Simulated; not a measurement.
# Cu_Mg (+1) in a 54-atom cell of MgO (Fm-3m), part 3 of 3

One charge state (+1) of a substitutional impurity in MgO (Fm-3m), run in a cell of 54 host atoms with 1 Mg taken out and 1 Cu put in.

Plane-wave PAW DFT, r2SCAN; relaxation and single points of a defect supercell at fixed charge in a uniform background.

So far. Step 2 (Relaxation, r2SCAN): After 60 cycles the residual stands at 0.60, against 0.067 at cycle 31 and a least value of 0.0098. The cap of 60 cycles in the input ended the loop.

### 4. Single point on the relaxed structure

Level of this step: plane-wave PAW DFT, r2SCAN; single point of a charged defect supercell on the structure relaxed with r2SCAN; PAW set soft_1.

The relaxed structure is kept and the sampling changed to a 2×2×2 shifted mesh. This run also reports how far each state near the gap is spread.

The sampling is now a 2×2×2 shifted mesh.

The input, qp1.point/input.yaml:

```yaml
crystal:
  checkpoint: "../qp1.relax_smeared.run"
  host: checkpoint
total_charge: 1
basis:
  ecutwfc: 500
  xc_grid: 2
hamiltonian:
  xc: r2scan
  pseudopotentials: { kind: paw, paw: { folder: soft_1 } }
kpoints:
  mp_grid: { grid: [2, 2, 2], shift: [0.5, 0.5, 0.5] }
scf:
  occupations: { method: fermi_dirac, width: 0.01 }
  max_iter: 60
output:
  forces: true
  eigenvalues: true
  charged_corrections:
    epsilon: 3.24
    static_epsilon: 10.37
    defect_position: [0.666667, 0.666667, 0.333333]
  eigenstates: { localisation: true }
  populations: true
  band_densities: [{ bands: [v1, v1] }, { bands: [c1, c1] }]
  write_density: true
  write_potential: true
  volumetric_format: npy
  elf: true
checkpoint:
  read: "../qp1.relax_smeared.run"
  write: "../qp1.point.run"
  compress: false
  write_wavefunctions: false
  write_every: 100000
```

Started as:

```console
$ dft run input.yaml --threads 4 --pin off --max-ram 7536MiB --backend cpu --events-out ev --progress --plain --runs-dir out
```

Numbers of over 12 decimals in the logs are rounded to 6 here.

The log of the run:

```text
[...]
crystal.checkpoint: the structure is that of <dir>, a `relax` run, at its step 21: its result, under r2scan at a charge of 1 e; 54 atoms read, 0 with a starting moment; crystal.structure_sha256 for this input is
[...]
Crystal: 54 atoms, lattice volume = 502.776 Å³
Basis set: ecut = 500 eV, 12675 PW (Γ), exchange–correlation on 144×144×144 points (8 copies of the dense FFT grid, shifted against one another)
Bands: 274, of which v1, the nominal top of the filled ones, is band 220 counted from 1 (219 counted from 0)
Symmetry: 1 space group operations
[...]
k-points: 4 of 8 (time reversal used)
[...]
Stability of the state it starts from, as read at its close in the unpolarized treatment: not read negative (Ritz values of 1 − χ₀K, real part plus size of imaginary part, from 1.0 to 1.3, by its mixing steps under no symmetry)
[...]
SCF iter   9: F=-72163.025344 eV  HF=-72163.025344 eV  |F-HF|=4.18e-9  |Δ(HF+E_count)|=   2.05e-8  Δρ=3.54e-6  dr2=3.82e-8  dr2_τ=1.76e-9  ethr=2.27e-11  ⟨swp⟩=11.0  Hψ=6383  notcnv=0
SCF 1 converged in 9 iterations: F = -72163.025344 eV  dr2 = 3.82e-8
[...]
SCF converged after 9 iterations
Free energy (F): -72163.025344 eV
[...]
Internal energy: -72163.025343 eV  (E = F + TS)
E sigma→0 (E₀):  -72163.025344 eV
Entropy (-TS):   -0.000001 eV (-0.000 meV/atom)
Fermi energy:    8.655259 eV
[...]
--- Forces (eV/Å), atoms counted from 1 ---
  atom   1  Mg     0.00748638     0.00739015     0.04935266
  atom   2  O     -0.00466503    -0.00527755    -0.00004302
  [... 18 atoms left out ...]
  atom  21  Mg     0.02060198    -0.02164528    -0.00023797
  [... 6 atoms left out ...]
  atom  28  O      0.03586221     0.04214601     0.07179361
  [... 3 atoms left out ...]
  atom  32  O     -0.05069673    -0.05677121     0.00077658
  [... 1 atom left out ...]
  atom  34  O      0.05469957     0.05029150    -0.00192221
  [... 4 atoms left out ...]
  atom  39  Mg     0.02108538    -0.00361705    -0.01609932
  [... 4 atoms left out ...]
  atom  44  O     -0.05434960    -0.04968343     0.00208743
  [... 1 atom left out ...]
  atom  46  O      0.05069348     0.05649366    -0.00156358
  [... 3 atoms left out ...]
  atom  50  O     -0.03663043    -0.04249528    -0.07223360
  atom  51  Cu     0.00046908    -0.00005068    -0.00010125
  [... 1 atom left out ...]
  atom  53  Mg    -0.01983020    -0.01816593    -0.00361851
  [... 1 atom left out ...]
  max |Σ_I F_I| component: 1.55e-2 eV/Å
--- Charged-cell corrections in eV (Makov–Payne, q = +1.000 e, ε = 3.240 of the electrons, 10.370 with the ions) ---
[...]
E_corr1          = +0.807157  (monopole, q²α_M/2εL)
  F Makov-Payne    = n/a  (the rows are of the electrons' constant alone; dft place-levels tells what screens the charge)
[...]
--- Band table (eV) ---
[...]
[... further k-points left out ...]
--- Löwdin populations: 54 sites ---
  site symbol       q [e]
     0     Mg      8.4342
     1      O      7.4135
  [... 18 atoms left out ...]
    20     Mg      8.4315
  [... 6 atoms left out ...]
    27      O      7.4091
  [... 3 atoms left out ...]
    31      O      7.2058
  [... 1 atom left out ...]
    33      O      7.2065
  [... 4 atoms left out ...]
    38     Mg      8.4325
  [... 4 atoms left out ...]
    43      O      7.2065
  [... 1 atom left out ...]
    45      O      7.2058
  [... 3 atoms left out ...]
    49      O      7.4091
    50     Cu     17.7097
  [... 1 atom left out ...]
    52     Mg      8.4318
  [... 1 atom left out ...]
  spilling = 0.008258 (of n_electrons = 440.000000)
--- Band densities, each state counted as filled ---
  window                                       electrons  max residual (eV)  cut levels
  bands: [v1, v1]                               2.000000             3.5e-9           0
  bands: [c1, c1]                               2.000000             1.1e-4           0
```

It took 57 s on 4 threads of Arm Neoverse V2, shared host; peak memory 3.5 GiB.

Under r2SCAN at a 2×2×2 shifted mesh the largest force component on this structure is 0.07 eV/Å.

From eigenstates.tsv, first k-point; energies on the run's zero. The participation number counts the atoms that a state is spread over, of 54; bands count from 0.

```tsv
spin	band	energy (eV)	occupation	participation	largest share on	share
both	214	7.392	2.00	25.9	O28	0.06
both	215	7.461	2.00	27.7	O30	0.06
both	216	7.529	2.00	20.7	O28	0.08
both	217	7.739	2.00	29.2	O2	0.05
both	218	7.757	2.00	27.2	O26	0.05
both	219	8.536	2.00	4.2	Cu51	0.41
both	220	8.847	0.00	4.2	Cu51	0.43
both	221	13.844	0.00	53.1	Cu51	0.03
both	222	15.777	0.00	51.4	O32	0.03
both	223	16.470	0.00	43.8	O32	0.04
both	224	16.514	0.00	51.0	O26	0.03
```

Under r2SCAN at the first k-point of a 2×2×2 shifted mesh, the highest filled state is spread over 4 of 54 atoms, and the lowest empty one, 0.31 eV above it, is spread over 4 of 54 atoms.

Valence electrons by atom (Löwdin), nearest atoms first, with the excess over far atoms of the same element, which can also hold differences between inequivalent host sites (the log counts sites from 0):

```tsv
atom	distance from the centre (Å)	electrons	excess
Cu51	0.01	17.710	-
O34	1.94	7.207	-0.209
O32	1.94	7.206	-0.210
O46	1.94	7.206	-0.210
O44	1.94	7.207	-0.209
O50	2.26	7.409	-0.006
O28	2.27	7.409	-0.006
Mg21	2.98	8.431	-0.002
```

Smooth density of the highest filled band in the ac plane at fractional y = 0.667, through the centre, with atoms of Mg and Cu within 0.45 Å of it.

Values in Å⁻³, 13 rows by 16 columns, each cell a mean:
```
0.0 0.0 0.0 0.0 0.0 0.0 0.0 0.0 0.0 0.0 0.0 0.0 0.0 0.0 0.0 0.0
0.0 0.0 0.0 0.0 0.0 0.0 0.0 0.0 0.0 0.0 0.0 0.0 0.0 0.0 0.0 0.0
0.0 0.0 0.0 0.0 0.0 0.0 0.0 0.0 0.0 0.0 0.0 0.0 0.0 0.0 0.0 0.0
0.0 0.0 0.0 0.0 0.0 0.0 0.0 0.0 0.0 0.0 0.0 0.0 0.0 0.0 0.0 0.0
0.0 0.0 0.0 0.0 0.0 0.0 0.0 0.0 0.0 0.0 0.0 0.0 0.0 0.0 0.0 0.0
0.0 0.0 0.0 0.0 0.0 0.0 0.0 0.0 0.0 0.0 0.0 0.0 0.0 0.0 0.0 0.0
0.0 0.0 0.0 0.0 0.0 0.0 0.0 0.0 0.0 0.0 0.0 0.0 0.0 0.0 0.0 0.0
0.0 0.0 0.0 0.0 0.0 0.0 0.0 0.0 0.0 0.1 0.2 0.0 0.0 0.0 0.0 0.0
0.0 0.0 0.0 0.0 0.0 0.0 0.0 0.0 0.0 0.1 1.8 1.1 0.0 0.0 0.0 0.0
0.0 0.0 0.0 0.0 0.0 0.0 0.0 0.0 0.0 0.0 0.1 0.2 0.1 0.0 0.0 0.0
0.0 0.0 0.0 0.0 0.0 0.0 0.0 0.0 0.0 0.0 0.0 0.0 0.0 0.0 0.0 0.0
0.0 0.0 0.0 0.0 0.0 0.0 0.0 0.0 0.0 0.0 0.0 0.0 0.0 0.0 0.0 0.0
0.0 0.0 0.0 0.0 0.0 0.0 0.0 0.0 0.0 0.0 0.0 0.0 0.0 0.0 0.0 0.0
```
Columns run along a (8.9 Å), rows up along c (8.9 Å). Atoms in or near the plane, at fractional coordinates: Mg at (0.00, 0.00), Mg at (0.00, 0.33), Mg at (0.00, 0.67), Mg at (0.33, 0.00), Mg at (0.33, 0.34), Mg at (0.33, 0.67), Mg at (0.67, 0.00), Cu at (0.67, 0.33), Mg at (0.67, 0.67).

Smooth density of the lowest empty band in the ac plane at fractional y = 0.667, through the centre, with atoms of Mg and Cu within 0.45 Å of it.

Values in Å⁻³, 13 rows by 16 columns, each cell a mean:
```
0.0 0.0 0.0 0.0 0.0 0.0 0.0 0.0 0.0 0.0 0.0 0.0 0.0 0.0 0.0 0.0
0.0 0.0 0.0 0.0 0.0 0.0 0.0 0.0 0.0 0.0 0.0 0.0 0.0 0.0 0.0 0.0
0.0 0.0 0.0 0.0 0.0 0.0 0.0 0.0 0.0 0.0 0.0 0.0 0.0 0.0 0.0 0.0
0.0 0.0 0.0 0.0 0.0 0.0 0.0 0.0 0.0 0.0 0.0 0.0 0.0 0.0 0.0 0.0
0.0 0.0 0.0 0.0 0.0 0.0 0.0 0.0 0.0 0.0 0.0 0.0 0.0 0.0 0.0 0.0
0.0 0.0 0.0 0.0 0.0 0.0 0.0 0.0 0.0 0.0 0.0 0.0 0.0 0.0 0.0 0.0
0.0 0.0 0.0 0.0 0.0 0.0 0.0 0.0 0.0 0.0 0.0 0.0 0.0 0.0 0.0 0.0
0.0 0.0 0.0 0.0 0.0 0.0 0.0 0.0 0.0 0.1 0.3 0.0 0.0 0.0 0.0 0.0
0.0 0.0 0.0 0.0 0.0 0.0 0.0 0.0 0.0 0.1 2.0 1.0 0.0 0.0 0.0 0.0
0.0 0.0 0.0 0.0 0.0 0.0 0.0 0.0 0.0 0.0 0.1 0.3 0.0 0.0 0.0 0.0
0.0 0.0 0.0 0.0 0.0 0.0 0.0 0.0 0.0 0.0 0.0 0.0 0.0 0.0 0.0 0.0
0.0 0.0 0.0 0.0 0.0 0.0 0.0 0.0 0.0 0.0 0.0 0.0 0.0 0.0 0.0 0.0
0.0 0.0 0.0 0.0 0.0 0.0 0.0 0.0 0.0 0.0 0.0 0.0 0.0 0.0 0.0 0.0
```
Columns run along a (8.9 Å), rows up along c (8.9 Å). Atoms in or near the plane, at fractional coordinates: Mg at (0.00, 0.00), Mg at (0.00, 0.33), Mg at (0.00, 0.67), Mg at (0.33, 0.00), Mg at (0.33, 0.34), Mg at (0.33, 0.67), Mg at (0.67, 0.00), Cu at (0.67, 0.33), Mg at (0.67, 0.67).

ELF in the ac plane at fractional y = 0.667, through the centre, with atoms of Mg and Cu within 0.45 Å of it. It is the smooth field of the valence electrons, not physical close to the nuclei.

Ten even steps from '_' (0.03) to '@' (0.68), each cell a mean:
```
::==::________--------____..__::--::==____..____--
::--..__..--..__::--::__..--::__..----____----..__
________..==--..________..--==::__________--==--__
__......__::::..____....__..::::____....__..::::..
__..--::..________..----..__________::--::________
____::--..____..____::==--____....__..----..__....
--..__....__::==--..__::::__..====--__..::____--==
..--________::--..--..________==..::--________--::
::==::__....__--------____..__::----==____..____--
----..__::--..__::--::__..--::__..----____----..__
________::==--..________..====::__________--==::__
__....____::::..__________::--::____....__..::::..
__..--::____________....__......__..::--::________
____----..__......__....__............----..____..
--..__....__--==--::______....::==::....::..__--==
..--________::--..--..______..--@@##::....____--::
::--::__..____--------__........++##--..________--
----..__::--..__..--..__::--::....::......__..____
________..----..________..--==::........____....__
__......__::::..____....__..--::____..::..__....__
__..----..________..----..__________::--::________
____--==::____..____::----____....__..----..__....
--..__::..__::==--::__....__..====--__..::..__--==
..--..______::--..--..________==..::--________::--
```
Columns run along a (8.9 Å), rows up along c (8.9 Å). Atoms in or near the plane, at fractional coordinates: Mg at (0.00, 0.00), Mg at (0.00, 0.33), Mg at (0.00, 0.67), Mg at (0.33, 0.00), Mg at (0.33, 0.34), Mg at (0.33, 0.67), Mg at (0.67, 0.00), Cu at (0.67, 0.33), Mg at (0.67, 0.67).

From the caveats of place-levels on the r2SCAN run of this state at a 2×2×2 shifted mesh, each cut to its opening words:

- charge +1: its alignment with the host at atomic sites is doubtful: the cell is too small to show whether the defect's potential has decayed: take a larger one

### 5. Outcome

```json
{
  "charge": "+1",
  "total moment": "none, the run has no spin polarisation",
  "energy over the lowest state of this charge, uncorrected": "0.75 eV",
  "energy gained in the first finished relaxation of this state as set up": "1.15 eV, from the randomly displaced start",
  "largest displacement from the ideal sites": "0.17 Å",
  "neighbours of Cu51": "O 1.94, O 1.94, O 1.94, O 1.94, O 2.26, O 2.26 Å",
  "correction by place-levels, image charge and alignment (r2SCAN)": "0.36 eV",
  "move of Cu51 off its site": "0.00 Å",
  "highest filled state at the first k-point": "spread over 4 of 54 atoms",
  "lowest empty state at the first k-point": "0.31 eV above it, spread over 4 of 54 atoms"
}
```

What this shows: At charge +1 the cell relaxes by 1.15 eV from its start (a figure that depends in part on that start) in its first finished relaxation; after the last one (r2SCAN) atoms stand up to 0.17 Å from the ideal sites; at the first k-point the highest filled state is spread over 4 of 54 atoms and the lowest empty one lies 0.31 eV above it. place-levels (r2SCAN) holds charge +1 at 2 μB (lowest) and 0 μB (0.73 eV over the lowest), and puts (+1/0) at 1.13 eV above the valence top, with a gap of 5.68 eV. Another run of this charge, with another spin or start, lies 0.75 eV lower under r2SCAN at a 2×2×2 shifted mesh, so this is not the ground state. The energy fell by 1.148 eV from the randomly displaced start; against the sites as typed, O32 ends farthest off, by 0.17 Å, once the mean shift is taken out. Fixed occupations did not converge here, and a width of 0.01 eV did. Limits: the images are only 8.9 Å apart; r2SCAN makes the gap too small and tends to spread out bound carriers.

[Logs are printed without paths, hosts, clocks, repeated set-up lines and the standing remarks that a program may print on its own settings, such as how far it seeks lower states.]

[Hosts, paths, dates, database ids (printed as entryN), source tags and the programs' standing remarks are cut or masked in the printed files.]

[A defect's name tells the site on which it was built; relaxed atoms can leave that site.]

[For some hosts the program warned that the k-mesh of the response run may be too coarse for force constants and the static dielectric constant; such warnings are not shown here.]
